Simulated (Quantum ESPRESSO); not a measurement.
# Band extrema and thermoelectric coefficients of NaHO, part 4 of 5

How do electrons and holes move in NaHO? Find the band edges, their curvature and the transport coefficients against doping.

Quantum ESPRESSO 7.5; DFT PBEsol, scalar-relativistic, plane waves, GBRV ultrasoft pseudopotentials.

So far, gap on the ground-state mesh (eV): step 2 (a first look on a coarse mesh) 3.21; step 3 (relaxing the structure) 3.36. The relaxed cell has a = 3.757, c = 7.393 Å (conventional setting).

### Step 5. Band mesh and path

A mesh of 12×12×12 points at fixed density shows where the extrema lie and feeds the interpolation.

The input, nscf.in:

```
&CONTROL
  verbosity = 'high'
  calculation = 'nscf'
  prefix      = 'x'
  outdir      = './tmp'
  pseudo_dir  = './pseudo'
/
&SYSTEM
  nbnd = 17
  ibrav       = 0
  nat         = 3
  ntyp        = 3
  ecutwfc     = 45.0
  ecutrho     = 270.0
  occupations = 'fixed'
/
&ELECTRONS
  diago_full_acc = .true.
  diago_thr_init = 1.0d-9
  conv_thr         = 1.0d-12
  mixing_beta      = 0.7
  electron_maxstep = 100
/
ATOMIC_SPECIES
 Na     22.9898  Na.upf
 H       1.0080  H.upf
 O      15.9990  O.upf
CELL_PARAMETERS angstrom
     1.878585722    1.084601972    2.464247076
    -1.878585722    1.084601972    2.464247076
     0.000000000   -2.169203944    2.464247076
ATOMIC_POSITIONS crystal
 Na     0.017085973   0.017085973   0.017085973
 H      0.614552942   0.614552942   0.614552942
 O      0.481566085   0.481566085   0.481566085
K_POINTS automatic
 12 12 12 0 0 0
```

On the command line:

```console
OMP_NUM_THREADS=1 mpirun -n 4 pw.x -nk 4 -in nscf.in > nscf.out
```

The log of the run:

```text
[banner, memory and clock lines left out]
Program PWSCF v.7.5

     Atomic positions and unit cell read from directory:
     ./tmp/x.save/

     Message from routine setup:
     using ibrav=0 with symmetry is DISCOURAGED, use correct ibrav instead

     G-vector sticks info

     bravais-lattice index     =            0
     lattice parameter (alat)  =       6.2039  a.u.
     unit-cell volume          =     203.2982 (a.u.)^3
     number of atoms/cell      =            3
     number of atomic types    =            3
     number of electrons       =        16.00
     number of Kohn-Sham states=           17
     kinetic-energy cutoff     =      45.0000  Ry
     charge density cutoff     =     270.0000  Ry
     Exchange-correlation= SLA  PW   PSX  PSC
                           (   1   4  10   8   0   0   0)

     celldm(1)=   6.203934  celldm(2)=   0.000000  celldm(3)=   0.000000
     celldm(4)=   0.000000  celldm(5)=   0.000000  celldm(6)=   0.000000

     crystal axes: (cart. coord. in units of alat)
               a(1) = (   0.572220   0.330371   0.750613 )
               a(2) = (  -0.572220   0.330371   0.750613 )
               a(3) = (   0.000000  -0.660742   0.750613 )

     reciprocal axes: (cart. coord. in units 2 pi/alat)
               b(1) = (  0.873790  0.504483  0.444082 )
               b(2) = ( -0.873790  0.504483  0.444082 )
               b(3) = (  0.000000 -1.008966  0.444082 )

     PseudoPot. # 1 for Na read from file:
     ./pseudo/Na.upf
     Pseudo is Ultrasoft, Zval =  9.0
     Using radial grid of  819 points,  5 beta functions with:
                l(1) =   0
                l(2) =   0
                l(3) =   1
                l(4) =   1
                l(5) =   2
     Q(r) pseudized with  8 coefficients,  rinner =    1.250   1.250   1.250
                                                       1.250   1.250

     PseudoPot. # 2 for H  read from file:
     ./pseudo/H.upf
     Pseudo is Ultrasoft, Zval =  1.0
     Using radial grid of  615 points,  2 beta functions with:
                l(1) =   0
                l(2) =   0
     Q(r) pseudized with  8 coefficients,  rinner =    0.700

     PseudoPot. # 3 for O  read from file:
     ./pseudo/O.upf
     Pseudo is Ultrasoft + core correction, Zval =  6.0
     Using radial grid of  737 points,  5 beta functions with:
                l(1) =   0
                l(2) =   0
                l(3) =   1
                l(4) =   1
                l(5) =   2
     Q(r) pseudized with  8 coefficients,  rinner =    0.900   0.900   0.900
                                                       0.900   0.900

     atomic species   valence    mass     pseudopotential
     Na                9.00    22.98980     Na( 1.00)
     H                 1.00     1.00800     H ( 1.00)
     O                 6.00    15.99900     O ( 1.00)

      6 Sym. Ops. (no inversion) found

   Cartesian axes

     site n.     atom                  positions (alat units)
         1        Na     tau(   1) = (  -0.0000000  -0.0000000   0.0384749  )
         2        H      tau(   2) = (   0.0000000  -0.0000000   1.3838740  )
         3        O      tau(   3) = (   0.0000000   0.0000000   1.0844090  )

   Crystallographic axes

     site n.     atom                  positions (cryst. coord.)
         1        Na     tau(   1) = (  0.0170860  0.0170860  0.0170860  )
         2        H      tau(   2) = (  0.6145529  0.6145529  0.6145529  )
         3        O      tau(   3) = (  0.4815661  0.4815661  0.4815661  )

     number of k points=   189
                       cart. coord. in units 2pi/alat
        k(    1) = (   0.0000000   0.0000000   0.0000000), wk =   0.0011574
        k(    2) = (   0.0000000  -0.0840805   0.0370068), wk =   0.0069444
        k(    3) = (   0.0000000  -0.1681610   0.0740136), wk =   0.0069444
        k(    4) = (   0.0000000  -0.2522416   0.1110204), wk =   0.0069444
        k(    5) = (   0.0000000  -0.3363221   0.1480272), wk =   0.0069444
        k(    6) = (   0.0000000  -0.4204026   0.1850340), wk =   0.0069444
        [...]

                       cryst. coord.
        k(    1) = (   0.0000000   0.0000000   0.0000000), wk =   0.0011574
        k(    2) = (  -0.0000000  -0.0000000   0.0833333), wk =   0.0069444
        k(    3) = (  -0.0000000  -0.0000000   0.1666667), wk =   0.0069444
        k(    4) = (   0.0000000   0.0000000   0.2500000), wk =   0.0069444
        k(    5) = (  -0.0000000  -0.0000000   0.3333333), wk =   0.0069444
        k(    6) = (   0.0000000   0.0000000   0.4166667), wk =   0.0069444
        [...]

     Dense  grid:    15211 G-vectors     FFT dimensions: (  36,  36,  36)

     Smooth grid:     8275 G-vectors     FFT dimensions: (  27,  27,  27)

     Dynamical RAM for                 wfc:       0.27 MB

     Dynamical RAM for     wfc (w. buffer):       0.27 MB

     Dynamical RAM for           str. fact:       0.70 MB

     Dynamical RAM for           local pot:       0.00 MB

     Dynamical RAM for          nlocal pot:       0.44 MB

     Dynamical RAM for                qrad:       2.83 MB

     Dynamical RAM for          rho,v,vnew:       1.76 MB

     Dynamical RAM for           G-vectors:       0.93 MB

     Dynamical RAM for          h,s,v(r/c):       0.05 MB

     Dynamical RAM for          <psi|beta>:       0.01 MB

     Dynamical RAM for                 psi:       0.54 MB

     Dynamical RAM for                hpsi:       0.54 MB

     Dynamical RAM for                spsi:       0.54 MB

     Dynamical RAM for      wfcinit/wfcrot:       0.54 MB

     Dynamical RAM for           addusdens:       6.38 MB

     Check: negative core charge=   -0.000003

     The potential is recalculated from file :
     ./tmp/x.save/charge-density

     Starting wfcs are   10 randomized atomic wfcs +    7 random wfcs

     Band Structure Calculation
     Davidson diagonalization with overlap

     Computing kpt #:     1  of    48 on this pool

     Computing kpt #:     2  of    48 on this pool

     Computing kpt #:     3  of    48 on this pool

     Computing kpt #:     4  of    48 on this pool

     Computing kpt #:     5  of    48 on this pool

     Computing kpt #:     6  of    48 on this pool

     Computing kpt #:     7  of    48 on this pool

     Computing kpt #:     8  of    48 on this pool

     Computing kpt #:     9  of    48 on this pool

     Computing kpt #:    10  of    48 on this pool

     Computing kpt #:    11  of    48 on this pool

     Computing kpt #:    12  of    48 on this pool

     Computing kpt #:    13  of    48 on this pool

     Computing kpt #:    14  of    48 on this pool

     Computing kpt #:    15  of    48 on this pool

     Computing kpt #:    16  of    48 on this pool

[...]
Computing kpt #:    41  of    48 on this pool

     Computing kpt #:    42  of    48 on this pool

     Computing kpt #:    43  of    48 on this pool

     Computing kpt #:    44  of    48 on this pool

     Computing kpt #:    45  of    48 on this pool

     Computing kpt #:    46  of    48 on this pool

     Computing kpt #:    47  of    48 on this pool

     Computing kpt #:    48  of    48 on this pool

     ethr =  1.00E-09,  avg # of iterations = 23.7

     End of band structure calculation

          k = 0.0000 0.0000 0.0000 (  1047 PWs)   bands (ev):

   -46.9025 -18.9725 -18.9725 -18.9560 -15.1820  -1.3260   1.9091   1.9091
     5.2661  15.0657  15.0657  15.4698  19.5330  20.5888  20.5888  23.0173
    23.0173

          k = 0.0000-0.0841 0.0370 (  1049 PWs)   bands (ev):

   -46.9021 -18.9830 -18.9723 -18.9578 -15.1545  -1.3776   1.7320   1.9018
     5.5287  14.3871  15.1530  15.9245  19.5927  20.2497  21.1070  22.9771
    23.3835

          k = 0.0000-0.1682 0.0740 (  1043 PWs)   bands (ev):

   -46.9010 -19.0134 -18.9718 -18.9603 -15.0795  -1.5279   1.3575   1.8820
     6.1557  13.4711  15.3882  16.3601  19.6566  19.7468  22.1936  23.1211
    24.0292

          k = 0.0000-0.2522 0.1110 (  1038 PWs)   bands (ev):

   -46.8996 -19.0545 -18.9712 -18.9628 -14.9768  -1.7532   0.9986   1.8552
     6.9071  12.6371  15.6850  16.6870  19.2277  20.0278  22.2846  24.3868
    24.5138

     [... levels at further points cut ...]
          k = 0.0000 0.0000-0.6661 (  1054 PWs)   bands (ev):

   -46.8904 -19.1035 -18.9972 -18.9972 -14.5510  -3.3236   1.2996   1.2996
     9.0934  12.2375  15.3248  15.3248  19.7421  19.8460  19.8460  20.3741
    28.2205

     highest occupied, lowest unoccupied level (ev):     1.9091    5.2661

     XML data file, pseudopotentials, collected wavefunctions
```

Elapsed: 6.5 s, on 4 MPI ranks of Arm Neoverse V2, shared host; peak memory 0.09 GiB.

Numbers from this step:

| Property | Result |
| --- | --- |
| gap on the band mesh | 3.357 eV |

### Step 6. Bands along a path

The levels are followed along a path through the zone.

A path through the symmetry points, for the eye.

bands.in, as its differences from nscf.in of step 5:

```diff
@@ -2,3 +2,3 @@
   verbosity = 'high'
-  calculation = 'nscf'
+  calculation = 'bands'
   prefix      = 'x'
@@ -35,3 +35,12 @@
  O      0.481566085   0.481566085   0.481566085
-K_POINTS automatic
- 12 12 12 0 0 0
+K_POINTS crystal
+ 59
+   0.000000000  0.000000000  0.000000000 1
+   0.062500000  0.062500000  0.062500000 1
+   0.125000000  0.125000000  0.125000000 1
+   0.187500000  0.187500000  0.187500000 1
+   0.250000000  0.250000000  0.250000000 1
+   0.312500000  0.312500000  0.312500000 1
+   0.375000000  0.375000000  0.375000000 1
+   0.437500000  0.437500000  0.437500000 1
+      [... 51 more points cut here ...]
```

On the command line:

```console
OMP_NUM_THREADS=1 mpirun -n 4 pw.x -nk 4 -in bands.in > bands.out
```

The log of the run:

```text
[banner, memory and clock lines left out]
Program PWSCF v.7.5

     Atomic positions and unit cell read from directory:
     ./tmp/x.save/

     Message from routine setup:
     using ibrav=0 with symmetry is DISCOURAGED, use correct ibrav instead

     G-vector sticks info

     bravais-lattice index     =            0
     lattice parameter (alat)  =       6.2039  a.u.
     unit-cell volume          =     203.2982 (a.u.)^3
     number of atoms/cell      =            3
     number of atomic types    =            3
     number of electrons       =        16.00
     number of Kohn-Sham states=           17
     kinetic-energy cutoff     =      45.0000  Ry
     charge density cutoff     =     270.0000  Ry
     Exchange-correlation= SLA  PW   PSX  PSC
                           (   1   4  10   8   0   0   0)

     celldm(1)=   6.203934  celldm(2)=   0.000000  celldm(3)=   0.000000
     celldm(4)=   0.000000  celldm(5)=   0.000000  celldm(6)=   0.000000

     crystal axes: (cart. coord. in units of alat)
               a(1) = (   0.572220   0.330371   0.750613 )
               a(2) = (  -0.572220   0.330371   0.750613 )
               a(3) = (   0.000000  -0.660742   0.750613 )

     reciprocal axes: (cart. coord. in units 2 pi/alat)
               b(1) = (  0.873790  0.504483  0.444082 )
               b(2) = ( -0.873790  0.504483  0.444082 )
               b(3) = (  0.000000 -1.008966  0.444082 )

     PseudoPot. # 1 for Na read from file:
     ./pseudo/Na.upf
     Pseudo is Ultrasoft, Zval =  9.0
     Using radial grid of  819 points,  5 beta functions with:
                l(1) =   0
                l(2) =   0
                l(3) =   1
                l(4) =   1
                l(5) =   2
     Q(r) pseudized with  8 coefficients,  rinner =    1.250   1.250   1.250
                                                       1.250   1.250

     PseudoPot. # 2 for H  read from file:
     ./pseudo/H.upf
     Pseudo is Ultrasoft, Zval =  1.0
     Using radial grid of  615 points,  2 beta functions with:
                l(1) =   0
                l(2) =   0
     Q(r) pseudized with  8 coefficients,  rinner =    0.700

     PseudoPot. # 3 for O  read from file:
     ./pseudo/O.upf
     Pseudo is Ultrasoft + core correction, Zval =  6.0
     Using radial grid of  737 points,  5 beta functions with:
                l(1) =   0
                l(2) =   0
                l(3) =   1
                l(4) =   1
                l(5) =   2
     Q(r) pseudized with  8 coefficients,  rinner =    0.900   0.900   0.900
                                                       0.900   0.900

     atomic species   valence    mass     pseudopotential
     Na                9.00    22.98980     Na( 1.00)
     H                 1.00     1.00800     H ( 1.00)
     O                 6.00    15.99900     O ( 1.00)

      6 Sym. Ops. (no inversion) found

   Cartesian axes

     site n.     atom                  positions (alat units)
         1        Na     tau(   1) = (  -0.0000000  -0.0000000   0.0384749  )
         2        H      tau(   2) = (   0.0000000  -0.0000000   1.3838740  )
         3        O      tau(   3) = (   0.0000000   0.0000000   1.0844090  )

   Crystallographic axes

     site n.     atom                  positions (cryst. coord.)
         1        Na     tau(   1) = (  0.0170860  0.0170860  0.0170860  )
         2        H      tau(   2) = (  0.6145529  0.6145529  0.6145529  )
         3        O      tau(   3) = (  0.4815661  0.4815661  0.4815661  )

     number of k points=    59
                       cart. coord. in units 2pi/alat
        k(    1) = (   0.0000000   0.0000000   0.0000000), wk =   0.0338983
        k(    2) = (   0.0000000   0.0000000   0.0832653), wk =   0.0338983
        k(    3) = (   0.0000000   0.0000000   0.1665306), wk =   0.0338983
        k(    4) = (  -0.0000000   0.0000000   0.2497959), wk =   0.0338983
        k(    5) = (   0.0000000   0.0000000   0.3330612), wk =   0.0338983
        k(    6) = (  -0.0000000  -0.0000000   0.4163265), wk =   0.0338983
        [...]

                       cryst. coord.
        k(    1) = (   0.0000000   0.0000000   0.0000000), wk =   0.0338983
        k(    2) = (   0.0625000   0.0625000   0.0625000), wk =   0.0338983
        k(    3) = (   0.1250000   0.1250000   0.1250000), wk =   0.0338983
        k(    4) = (   0.1875000   0.1875000   0.1875000), wk =   0.0338983
        k(    5) = (   0.2500000   0.2500000   0.2500000), wk =   0.0338983
        k(    6) = (   0.3125000   0.3125000   0.3125000), wk =   0.0338983
        [...]

     Dense  grid:    15211 G-vectors     FFT dimensions: (  36,  36,  36)

     Smooth grid:     8275 G-vectors     FFT dimensions: (  27,  27,  27)

     Dynamical RAM for                 wfc:       0.27 MB

     Dynamical RAM for     wfc (w. buffer):       0.27 MB

     Dynamical RAM for           str. fact:       0.70 MB

     Dynamical RAM for           local pot:       0.00 MB

     Dynamical RAM for          nlocal pot:       0.44 MB

     Dynamical RAM for                qrad:       2.83 MB

     Dynamical RAM for          rho,v,vnew:       1.76 MB

     Dynamical RAM for           G-vectors:       0.93 MB

     Dynamical RAM for          h,s,v(r/c):       0.05 MB

     Dynamical RAM for          <psi|beta>:       0.01 MB

     Dynamical RAM for                 psi:       0.54 MB

     Dynamical RAM for                hpsi:       0.54 MB

     Dynamical RAM for                spsi:       0.54 MB

     Dynamical RAM for      wfcinit/wfcrot:       0.54 MB

     Dynamical RAM for           addusdens:       6.38 MB

     Check: negative core charge=   -0.000003

     The potential is recalculated from file :
     ./tmp/x.save/charge-density

     Starting wfcs are   10 randomized atomic wfcs +    7 random wfcs

     Band Structure Calculation
     Davidson diagonalization with overlap

     Computing kpt #:     1  of    15 on this pool

     Computing kpt #:     2  of    15 on this pool

     Computing kpt #:     3  of    15 on this pool

     Computing kpt #:     4  of    15 on this pool

     Computing kpt #:     5  of    15 on this pool

     Computing kpt #:     6  of    15 on this pool

     Computing kpt #:     7  of    15 on this pool

     Computing kpt #:     8  of    15 on this pool

     Computing kpt #:     9  of    15 on this pool

     Computing kpt #:    10  of    15 on this pool

     Computing kpt #:    11  of    15 on this pool

     Computing kpt #:    12  of    15 on this pool

     Computing kpt #:    13  of    15 on this pool

     Computing kpt #:    14  of    15 on this pool

     Computing kpt #:    15  of    15 on this pool

     ethr =  1.00E-09,  avg # of iterations = 24.7

     End of band structure calculation

          k = 0.0000 0.0000 0.0000 (  1047 PWs)   bands (ev):

   -46.9025 -18.9725 -18.9725 -18.9560 -15.1820  -1.3260   1.9091   1.9091
     5.2661  15.0657  15.0657  15.4698  19.5330  20.5888  20.5888  23.0173
    23.0173

          k = 0.0000 0.0000 0.0833 (  1036 PWs)   bands (ev):

   -46.9020 -18.9734 -18.9734 -18.9625 -15.1581  -1.4329   1.8835   1.8835
     5.4648  14.9661  15.1581  15.1581  20.0354  20.1944  20.1944  23.4032
    23.4032

          k = 0.0000 0.0000 0.1665 (  1048 PWs)   bands (ev):

   -46.9007 -18.9807 -18.9762 -18.9762 -15.0902  -1.7133   1.8117   1.8117
     6.0121  13.9563  15.4045  15.4045  19.4757  19.4757  20.9226  24.1068
    24.1068

          k =-0.0000 0.0000 0.2498 (  1054 PWs)   bands (ev):

   -46.8987 -19.0066 -18.9802 -18.9802 -14.9886  -2.0836   1.7075   1.7075
     6.7953  12.9464  15.6981  15.6981  18.8888  18.8888  21.3771  24.6387
    24.7682

     [... levels at further points cut ...]
          k = 0.0000 0.0000 0.0000 (  1047 PWs)   bands (ev):

   -46.9025 -18.9725 -18.9725 -18.9560 -15.1820  -1.3260   1.9091   1.9091
     5.2661  15.0657  15.0657  15.4698  19.5330  20.5888  20.5888  23.0173
    23.0173

     XML data file, pseudopotentials, collected wavefunctions
```

The job ended after 2.7 s (4 MPI ranks; peak memory 0.09 GiB).

Electronic bands along the path, in eV, zero at the Fermi or highest occupied level of the dense run; v1 is the highest filled band, c1 the lowest empty one:

```csv
point,v3,v2,v1,c1
Γ,-3.23,0.00,0.00,3.36
halfway,-4.38,-0.32,-0.32,5.77
T,-5.23,-0.61,-0.61,7.18
halfway,-5.07,-0.78,-0.66,7.65
H2,-4.68,-0.97,-0.83,8.27
jump to H0,-4.68,-0.97,-0.83,8.27
halfway,-4.22,-1.22,-0.62,7.45
L,-4.16,-1.35,-0.11,6.43
halfway,-3.66,-0.91,-0.05,5.00
Γ,-3.23,0.00,0.00,3.36
halfway,-3.69,-1.27,-0.25,5.76
S0,-4.43,-1.11,-0.61,7.91
jump to S2,-4.43,-1.11,-0.61,7.91
halfway,-4.53,-0.92,-0.65,7.99
F,-4.56,-0.84,-0.67,7.99
halfway,-4.00,-0.57,-0.45,5.78
Γ,-3.23,0.00,0.00,3.36
```

The electronic bands as a text plot (rows in eV; labels by their first letter):

```
    8.0 |             ++++++                       ++++++
    7.4 |        +++++      +                    ++      +
    6.9 |       +            ++                           +
    6.3 |      +               +++             ++
    5.7 |    ++                   ++          +            +
    5.2 |                           +        +              ++
    4.6 |   +                        ++
    4.1 |  +                           +   ++                 +
    3.5 |++                             +++                    ++
    2.9 |
    2.4 |
    1.8 |
    1.2 |
    0.7 |
    0.1 |***                   ***************                ***
   -0.4 |   ************    ***      ***  *** *****************
   -1.0 |             ********    ***        **    *******
   -1.6 |                     ****             ****
   -2.1 |
   -2.7 |
   -3.3 |**                          *********                ***
   -3.8 |  **                     ***         ****         ***
   -4.4 |    **          *********                *********
   -5.0 |      **********
         Γ         T   H|H      L        Γ        S|S F         Γ
```

The path shows a direct gap of 3.36 eV (valence top at Γ, conduction bottom at Γ).

(Continued in part 5 of 5.)

[Launcher and loader lines and one remark on files are left out of these logs.]

[Logs are printed without paths, hosts, clocks, repeated set-up lines and the standing remarks that a program may print on its own settings, such as how far it seeks lower states.]

[Hosts, paths, dates, database ids (printed as entryN), source tags and the programs' standing remarks are cut or masked in the printed files.]
